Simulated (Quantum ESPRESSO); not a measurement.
# Cu3N: valence-band photoemission, part 12 of 20

What would valence photoemission of Cu3N look like, and what sets its shape?

Quantum ESPRESSO 7.5; DFT, PBEsol, plane waves, ultrasoft GBRV pseudopotentials, scalar-relativistic (the session's first sound run).

So far. Step 6 (With a Hubbard U: self-consistent run): The run ends at a pressure of 1.62 GPa. Step 10 (With LDA: self-consistent run): The run ends at a pressure of -7.97 GPa.

The database entry behind the starting cell differs from later determinations by our own check (0.1 to 0.3 % short, probably kX units), so it need not match the best structure at ambient conditions.

**13. With LDA: bands**

Level of this step: DFT, LDA, plane waves, ultrasoft GBRV pseudopotentials, scalar-relativistic (Quantum ESPRESSO).

The bands are solved at chosen points on the fixed potential.

Contents of bands.in:

```
&control
  calculation = 'bands'
  prefix = 'pes'
  outdir = './tmp'
  pseudo_dir = './pp'
  verbosity = 'high'
/
&system
  ibrav = 0
  nat = 4
  ntyp = 3
  ecutwfc = 40.0
  ecutrho = 200.0
  occupations = 'smearing'
  nbnd = 44
  smearing = 'fd'
  degauss = 0.00147
  nspin = 2
  starting_magnetization(1) = 0.032
  starting_magnetization(2) = -0.032
/
&electrons
  conv_thr = 2.4e-08
  mixing_beta = 0.3
  electron_maxstep = 120
  diago_full_acc = .true.
/
ATOMIC_SPECIES
Cu 63.5460 cu_lda_v1.2.uspp.F.UPF
Cu1 63.5460 cu_lda_v1.2.uspp.F.UPF
N 14.0070 n_lda_v1.2.uspp.F.UPF
CELL_PARAMETERS angstrom
 3.807000000 0.000000000 0.000000000
 0.000000000 3.807000000 0.000000000
 0.000000000 0.000000000 3.807000000
ATOMIC_POSITIONS crystal
Cu 0.000000000 0.000000000 0.500000000
Cu1 0.000000000 0.500000000 0.000000000
Cu 0.500000000 0.000000000 0.000000000
N 0.000000000 0.000000000 0.000000000
K_POINTS crystal
92
 0.00000000 0.00000000 0.00000000 1
 0.00000000 0.03333333 0.00000000 1
 0.00000000 0.06666667 0.00000000 1
 0.00000000 0.10000000 0.00000000 1
 0.00000000 0.13333333 0.00000000 1
 0.00000000 0.16666667 0.00000000 1
 ! [... 84 more points ...]
 0.50000000 0.50000000 0.03333333 1
 0.50000000 0.50000000 0.00000000 1
```

On the command line:

```console
$ OMP_NUM_THREADS=1 mpirun -n 4 pw.x -nk 4 -in bands.in > bands.out
```

The program printed:

```text
[banner, memory and clock lines left out]
Program PWSCF v.7.5 starts

          URL

     Atomic positions and unit cell read from directory:
     ./tmp/pes.save/

     Message from routine setup:
     using ibrav=0 with symmetry is DISCOURAGED, use correct ibrav instead

     G-vector sticks info

     bravais-lattice index     =            0
     lattice parameter (alat)  =       7.1942  a.u.
     unit-cell volume          =     372.3447 (a.u.)^3
     number of atoms/cell      =            4
     number of atomic types    =            3
     number of electrons       =        62.00
     number of Kohn-Sham states=           44
     kinetic-energy cutoff     =      40.0000  Ry
     charge density cutoff     =     200.0000  Ry
     Exchange-correlation= SLA  PZ   NOGX NOGC
                           (   1   1   0   0   0   0   0)

     celldm(1)=   7.194187  celldm(2)=   0.000000  celldm(3)=   0.000000
     celldm(4)=   0.000000  celldm(5)=   0.000000  celldm(6)=   0.000000

     crystal axes: (cart. coord. in units of alat)
               a(1) = (   1.000000   0.000000   0.000000 )
               a(2) = (   0.000000   1.000000   0.000000 )
               a(3) = (   0.000000   0.000000   1.000000 )

     reciprocal axes: (cart. coord. in units 2 pi/alat)
               b(1) = (  1.000000  0.000000  0.000000 )
               b(2) = (  0.000000  1.000000  0.000000 )
               b(3) = (  0.000000  0.000000  1.000000 )

     PseudoPot. # 1 for Cu read from file:
     ./pp/cu_lda_v1.2.uspp.F.UPF
     Pseudo is Ultrasoft + core correction, Zval = 19.0
     Generated by new atomic code, or converted to UPF format
     Using radial grid of  867 points,  6 beta functions with:
                l(1) =   0
                l(2) =   0
                l(3) =   1
                l(4) =   1
                l(5) =   2
                l(6) =   2
     Q(r) pseudized with  8 coefficients,  rinner =    1.150   1.150   1.150
                                                       1.150   1.150

     PseudoPot. # 2 for Cu read from file:
     ./pp/cu_lda_v1.2.uspp.F.UPF
     Pseudo is Ultrasoft + core correction, Zval = 19.0
     Generated by new atomic code, or converted to UPF format
     Using radial grid of  867 points,  6 beta functions with:
                l(1) =   0
                l(2) =   0
                l(3) =   1
                l(4) =   1
                l(5) =   2
                l(6) =   2
     Q(r) pseudized with  8 coefficients,  rinner =    1.150   1.150   1.150
                                                       1.150   1.150

     PseudoPot. # 3 for N  read from file:
     ./pp/n_lda_v1.2.uspp.F.UPF
     Pseudo is Ultrasoft + core correction, Zval =  5.0
     Generated by new atomic code, or converted to UPF format
     Using radial grid of  729 points,  4 beta functions with:
                l(1) =   0
                l(2) =   0
                l(3) =   1
                l(4) =   1
     Q(r) pseudized with  8 coefficients,  rinner =    0.900   0.900   0.900

     atomic species   valence    mass     pseudopotential
     Cu               19.00    63.54600     Cu( 1.00)
     Cu1              19.00    63.54600     Cu( 1.00)
     N                 5.00    14.00700     N ( 1.00)

     Starting magnetic structure
     atomic species   magnetization
     Cu              0.032
     Cu1            -0.032
     N               0.000

     16 Sym. Ops., with inversion, found

                                    s                        frac. trans.

      isym =  1     identity

 cryst.   s( 1) = (     1          0          0      )
                  (     0          1          0      )
                  (     0          0          1      )

 cart.    s( 1) = (  1.0000000  0.0000000  0.0000000 )
                  (  0.0000000  1.0000000  0.0000000 )
                  (  0.0000000  0.0000000  1.0000000 )

      isym =  2     180 deg rotation - cart. axis [0,0,1]

 cryst.   s( 2) = (    -1          0          0      )
                  (     0         -1          0      )
                  (     0          0          1      )

 cart.    s( 2) = ( -1.0000000  0.0000000  0.0000000 )
                  (  0.0000000 -1.0000000  0.0000000 )
                  (  0.0000000  0.0000000  1.0000000 )

      isym =  3     180 deg rotation - cart. axis [0,1,0]

 cryst.   s( 3) = (    -1          0          0      )
                  (     0          1          0      )
                  (     0          0         -1      )

 cart.    s( 3) = ( -1.0000000  0.0000000  0.0000000 )
                  (  0.0000000  1.0000000  0.0000000 )
                  (  0.0000000  0.0000000 -1.0000000 )

      isym =  4     180 deg rotation - cart. axis [1,0,0]

 cryst.   s( 4) = (     1          0          0      )
                  (     0         -1          0      )
                  (     0          0         -1      )

 cart.    s( 4) = (  1.0000000  0.0000000  0.0000000 )
                  (  0.0000000 -1.0000000  0.0000000 )
                  (  0.0000000  0.0000000 -1.0000000 )

      isym =  5     180 deg rotation - cart. axis [1,0,1]

 cryst.   s( 5) = (     0          0          1      )
[...]
cart.    s( 5) = (  0.0000000  0.0000000  1.0000000 )
[...]
isym =  6     180 deg rotation - cart. axis [-1,0,1]

 cryst.   s( 6) = (     0          0         -1      )
[...]
cart.    s( 6) = (  0.0000000  0.0000000 -1.0000000 )
[...]
isym =  7      90 deg rotation - cart. axis [0,1,0]

 cryst.   s( 7) = (     0          0         -1      )
[...]
cart.    s( 7) = (  0.0000000  0.0000000  1.0000000 )
[...]
isym =  8      90 deg rotation - cart. axis [0,-1,0]

 cryst.   s( 8) = (     0          0          1      )
[...]
cart.    s( 8) = (  0.0000000  0.0000000 -1.0000000 )
[...]
isym =  9     inversion

 cryst.   s( 9) = (    -1          0          0      )
[...]
cart.    s( 9) = ( -1.0000000  0.0000000  0.0000000 )
[...]
isym = 10     inv. 180 deg rotation - cart. axis [0,0,1]

 cryst.   s(10) = (     1          0          0      )
[...]
cart.    s(10) = (  1.0000000  0.0000000  0.0000000 )
[...]
isym = 11     inv. 180 deg rotation - cart. axis [0,1,0]

 cryst.   s(11) = (     1          0          0      )
[...]
cart.    s(11) = (  1.0000000  0.0000000  0.0000000 )
[...]
isym = 12     inv. 180 deg rotation - cart. axis [1,0,0]

 cryst.   s(12) = (    -1          0          0      )
[...]
The potential is recalculated from file :
     ./tmp/pes.save/charge-density

     Starting wfcs are   43 randomized atomic wfcs +    1 random wfcs

     Band Structure Calculation
     Davidson diagonalization with overlap

     Computing kpt #:     1  of    46 on this pool

     Computing kpt #:     2  of    46 on this pool

     Computing kpt #:     3  of    46 on this pool

     Computing kpt #:     4  of    46 on this pool

     Computing kpt #:     5  of    46 on this pool

     Computing kpt #:     6  of    46 on this pool

     Computing kpt #:     7  of    46 on this pool

     Computing kpt #:     8  of    46 on this pool

     Computing kpt #:     9  of    46 on this pool

     Computing kpt #:    10  of    46 on this pool

     Computing kpt #:    11  of    46 on this pool

     Computing kpt #:    12  of    46 on this pool

     Computing kpt #:    13  of    46 on this pool

     Computing kpt #:    14  of    46 on this pool

     Computing kpt #:    15  of    46 on this pool

     Computing kpt #:    16  of    46 on this pool

[...]
Computing kpt #:    39  of    46 on this pool

     Computing kpt #:    40  of    46 on this pool

     Computing kpt #:    41  of    46 on this pool

     Computing kpt #:    42  of    46 on this pool

     Computing kpt #:    43  of    46 on this pool

     Computing kpt #:    44  of    46 on this pool

     Computing kpt #:    45  of    46 on this pool

     Computing kpt #:    46  of    46 on this pool

     ethr =  3.87E-11,  avg # of iterations = 36.5

     End of band structure calculation

 ------ SPIN UP ------------

          k = 0.0000 0.0000 0.0000 (  1575 PWs)   bands (ev):

  -101.3158-101.3088-101.3085 -59.3522 -59.3522 -59.3518 -59.0732 -59.0730
   -59.0730 -59.0696 -59.0693 -59.0693  -6.3110   5.1004   5.5511   5.5511
     5.5511   6.4680   6.4681   6.4681   6.9093   6.9094   7.8215   7.8217
     8.0401   8.0401   8.0405   8.5675   8.5677   8.5677   8.6239  11.5187
    15.6248  15.6248  16.9466  16.9466  16.9466  22.5242  22.5242  22.5242
    23.1211  25.9979  25.9980  25.9980

          k = 0.0000 0.0333 0.0000 (  1575 PWs)   bands (ev):

  -101.3158-101.3088-101.3085 -59.3522 -59.3522 -59.3518 -59.0732 -59.0730
   -59.0730 -59.0696 -59.0694 -59.0694  -6.3066   5.0929   5.5191   5.5363
     5.5363   6.4692   6.4828   6.4828   6.9107   6.9143   7.8216   7.8445
     8.0392   8.0402   8.0402   8.5675   8.5708   8.5708   8.6211  11.5321
    15.5462  15.6313  16.9522  16.9522  17.0330  22.4493  22.4677  22.4677
    23.1536  26.0044  26.0595  26.0595

          k = 0.0000 0.0667 0.0000 (  1579 PWs)   bands (ev):

  -101.3158-101.3088-101.3086 -59.3522 -59.3522 -59.3518 -59.0733 -59.0730
   -59.0730 -59.0696 -59.0694 -59.0694  -6.2938   5.0541   5.4484   5.4952
     5.4952   6.4727   6.5236   6.5236   6.9141   6.9287   7.8219   7.9047
     8.0355   8.0405   8.0405   8.5675   8.5801   8.5801   8.6125  11.5713
    15.3542  15.6510  16.9691  16.9691  17.2500  22.2396  22.3107  22.3107
    23.2495  26.0239  26.2300  26.2300

          k = 0.0000 0.1000 0.0000 (  1587 PWs)   bands (ev):

  -101.3157-101.3088-101.3087 -59.3522 -59.3522 -59.3517 -59.0734 -59.0730
   -59.0730 -59.0696 -59.0695 -59.0695  -6.2726   4.9420   5.4029   5.4353
     5.4353   6.4785   6.5826   6.5826   6.9179   6.9525   7.8225   7.9835
     8.0294   8.0410   8.0410   8.5676   8.5958   8.5958   8.5984  11.6330
    15.1137  15.6839  16.9966  16.9966  17.5374  21.9302  22.0814  22.0814
    23.4045  26.0562  26.4783  26.4783

          k = 0.0000 0.1333 0.0000 (  1595 PWs)   bands (ev):

  -101.3155-101.3088-101.3088 -59.3521 -59.3521 -59.3516 -59.0735 -59.0729
[...]
23.6114  26.1014  26.7704  26.7704

          k = 0.0000 0.1667 0.0000 (  1599 PWs)   bands (ev):

  -101.3154-101.3089-101.3088 -59.3520 -59.3520 -59.3515 -59.0737 -59.0729
[...]
23.8605  26.1596  27.0744  27.0744

          k = 0.0000 0.2000 0.0000 (  1595 PWs)   bands (ev):

  -101.3152-101.3091-101.3088 -59.3520 -59.3520 -59.3513 -59.0739 -59.0728
[...]
24.1386  26.2304  27.3652  27.3652

          k = 0.0000 0.2333 0.0000 (  1595 PWs)   bands (ev):

  -101.3150-101.3093-101.3088 -59.3519 -59.3519 -59.3512 -59.0741 -59.0727
[...]
24.4275  26.3137  27.3216  27.6211

          k = 0.0000 0.2667 0.0000 (  1582 PWs)   bands (ev):

  -101.3148-101.3095-101.3088 -59.3518 -59.3518 -59.3510 -59.0743 -59.0726
[...]
24.6990  26.4087  27.1114  27.8282

          k = 0.0000 0.3000 0.0000 (  1574 PWs)   bands (ev):

  -101.3146-101.3097-101.3088 -59.3517 -59.3517 -59.3508 -59.0745 -59.0725
[...]
24.9053  26.5157  26.9550  27.9805

          k = 0.0000 0.3333 0.0000 (  1582 PWs)   bands (ev):

  -101.3144-101.3100-101.3088 -59.3516 -59.3516 -59.3507 -59.0746 -59.0724
[...]
24.9789  26.6306  26.9258  28.0821

          k = 0.0000 0.3667 0.0000 (  1594 PWs)   bands (ev):

  -101.3141-101.3102-101.3088 -59.3515 -59.3515 -59.3506 -59.0748 -59.0723
[...]
24.8825  26.7503  27.0681  28.1434

          k = 0.0000 0.4000 0.0000 (  1586 PWs)   bands (ev):

  -101.3139-101.3104-101.3088 -59.3515 -59.3515 -59.3505 -59.0749 -59.0721
[...]
24.6578  26.8713  27.3523  28.1762

          k = 0.0000 0.4333 0.0000 (  1590 PWs)   bands (ev):

  -101.3137-101.3106-101.3088 -59.3514 -59.3514 -59.3504 -59.0750 -59.0720
[...]
24.3811  26.9815  27.7231  28.1915

          k = 0.0000 0.4667 0.0000 (  1602 PWs)   bands (ev):

  -101.3136-101.3107-101.3088 -59.3514 -59.3514 -59.3503 -59.0751 -59.0719
[...]
24.1369  27.0622  28.1333  28.1972

          k = 0.0000 0.5000 0.0000 (  1622 PWs)   bands (ev):

  -101.3136-101.3108-101.3088 -59.3514 -59.3514 -59.3503 -59.0751 -59.0718
[...]
24.0329  27.0930  28.1983  28.1983

[...]
23.7905  25.5856  26.7845  26.7845

          k = 0.1333 0.1333 0.1333 (  1590 PWs)   bands (ev):

  -101.3150-101.3092-101.3089 -59.3582 -59.3485 -59.3482 -59.0760 -59.0741
[...]
23.9876  25.2374  26.9937  26.9937

          k = 0.1667 0.1667 0.1667 (  1593 PWs)   bands (ev):

  -101.3146-101.3094-101.3091 -59.3614 -59.3466 -59.3463 -59.0775 -59.0755
[...]
23.7834  25.1540  27.1835  27.1835

          k = 0.2000 0.2000 0.2000 (  1583 PWs)   bands (ev):

  -101.3142-101.3096-101.3093 -59.3650 -59.3444 -59.3442 -59.0791 -59.0772
[...]
24.3081  25.2772  27.3768  27.3768

          k = 0.2333 0.2333 0.2333 (  1598 PWs)   bands (ev):

  -101.3137-101.3099-101.3096 -59.3689 -59.3422 -59.3419 -59.0808 -59.0791
[...]
24.9083  25.2315  27.5732  27.5806

          k = 0.2667 0.2667 0.2667 (  1592 PWs)   bands (ev):

  -101.3132-101.3101-101.3098 -59.3729 -59.3400 -59.3397 -59.0825 -59.0810
[...]
24.8952  25.5774  27.7674  27.7933

          k = 0.3000 0.3000 0.3000 (  1592 PWs)   bands (ev):

  -101.3127-101.3104-101.3100 -59.3768 -59.3378 -59.3375 -59.0841 -59.0829
[...]
24.3598  26.3079  28.0053  28.0053

          k = 0.3333 0.3333 0.3333 (  1580 PWs)   bands (ev):

  -101.3122-101.3106-101.3103 -59.3806 -59.3358 -59.3355 -59.0856 -59.0847
   -59.0846 -59.0597 -59.0596 -59.0587  -5.3163   3.0205   3.0205   3.0856
     6.9067   7.1317   7.2293   7.2294   7.5608   7.5609   7.6588   7.7972
     7.7972   8.2075   8.2077   8.3359   8.5480   9.8090   9.8090  12.8080
    13.1010  13.1010  16.1030  17.7257  17.7257  18.9586  23.7298  24.9344
    24.9344  27.0922  28.2052  28.2052

          k = 0.3667 0.3667 0.3667 (  1592 PWs)   bands (ev):

  -101.3119-101.3108-101.3105 -59.3839 -59.3341 -59.3338 -59.0869 -59.0863
   -59.0862 -59.0582 -59.0581 -59.0575  -5.1895   2.8444   2.8444   2.8959
     6.8835   7.2179   7.2827   7.2828   7.4963   7.4965   7.5661   7.9803
     7.9804   8.2436   8.2437   8.5427   8.7041   9.9191   9.9192  12.5526
    12.5888  12.5888  16.6172  17.8908  17.8909  18.1809  23.0640  25.9369
[... further rows ...]
```

Elapsed: 27 s, on 4 MPI ranks of Intel Xeon Platinum 8488C (Sapphire Rapids), shared host; 1.8 min of CPU time.

This step gave:

```
gap on the path              : 0.1706 eV
least direct gap on the path : 0.6945 eV
valence top on path          : 7.00e-4 eV
```

Electronic bands along the path, in eV, zero at the valence-band maximum; # counts the bands kept:

| point | up #16 | up #17 | up #18 | up #19 | down #16 | down #17 | down #18 | down #19 |
| --- | --- | --- | --- | --- | --- | --- | --- | --- |
| Γ | -1.84 | -1.84 | -1.78 | 1.11 | -1.84 | -1.84 | -1.78 | 1.11 |
| 0.53 of the way | -1.84 | -1.65 | -1.65 | 1.61 | -1.84 | -1.65 | -1.65 | 1.61 |
| X | -1.84 | -1.43 | -1.43 | 1.61 | -1.84 | -1.43 | -1.43 | 1.61 |
| 0.47 of the way | -2.12 | -1.20 | -1.05 | 2.42 | -2.12 | -1.20 | -1.05 | 2.42 |
| M | -1.08 | -1.08 | -0.70 | 0.17 | -1.08 | -1.08 | -0.70 | 0.17 |
| 0.53 of the way | -2.02 | -1.37 | -1.27 | 2.13 | -2.02 | -1.37 | -1.27 | 2.13 |
| Γ | -1.84 | -1.84 | -1.78 | 1.11 | -1.84 | -1.84 | -1.78 | 1.11 |
| 0.47 of the way | -1.84 | -0.98 | -0.98 | 2.52 | -1.84 | -0.98 | -0.98 | 2.52 |
| R | 0.00 | 0.00 | 0.00 | 0.75 | 0.00 | 0.00 | 0.00 | 0.75 |
| 0.47 of the way | -1.90 | -1.21 | -0.34 | 2.38 | -1.90 | -1.21 | -0.34 | 2.38 |
| X | -1.84 | -1.43 | -1.43 | 1.61 | -1.84 | -1.43 | -1.43 | 1.61 |
| jump to R | 0.00 | 0.00 | 0.00 | 0.75 | 0.00 | 0.00 | 0.00 | 0.75 |
| 0.47 of the way | -0.89 | -0.89 | -0.25 | 0.44 | -0.89 | -0.89 | -0.25 | 0.44 |
| M | -1.08 | -1.08 | -0.70 | 0.17 | -1.08 | -1.08 | -0.70 | 0.17 |

The two runs compared:

| quantity | this run | base run | difference |
| --- | --- | --- | --- |
| gap on the path (eV) | 0.1706 | 0.1077 | 0.0629 |
| least direct gap on the path (eV) | 0.6945 | 0.6369 | 0.0576 |

The two runs differ clearly in the gap on the path: 0.171 eV against 0.108 eV.

(Part 12 of 20 ends here.)

[Logs are printed without paths, hosts, clocks, repeated set-up lines and the standing remarks that a program may print on its own settings, such as how far it seeks lower states.]

[Hosts, paths, dates, database ids (printed as entryN), source tags and the programs' standing remarks are cut or masked in the printed files.]

[Maps of the electrostatic potential energy from the unnamed code leave out the sawtooth potential of an applied field or a dipole correction, so their vacuum need not be flat; work functions include it.]

[Peak lists hold at most the 14 tallest peaks of each spectrum; further lines can be left out.]
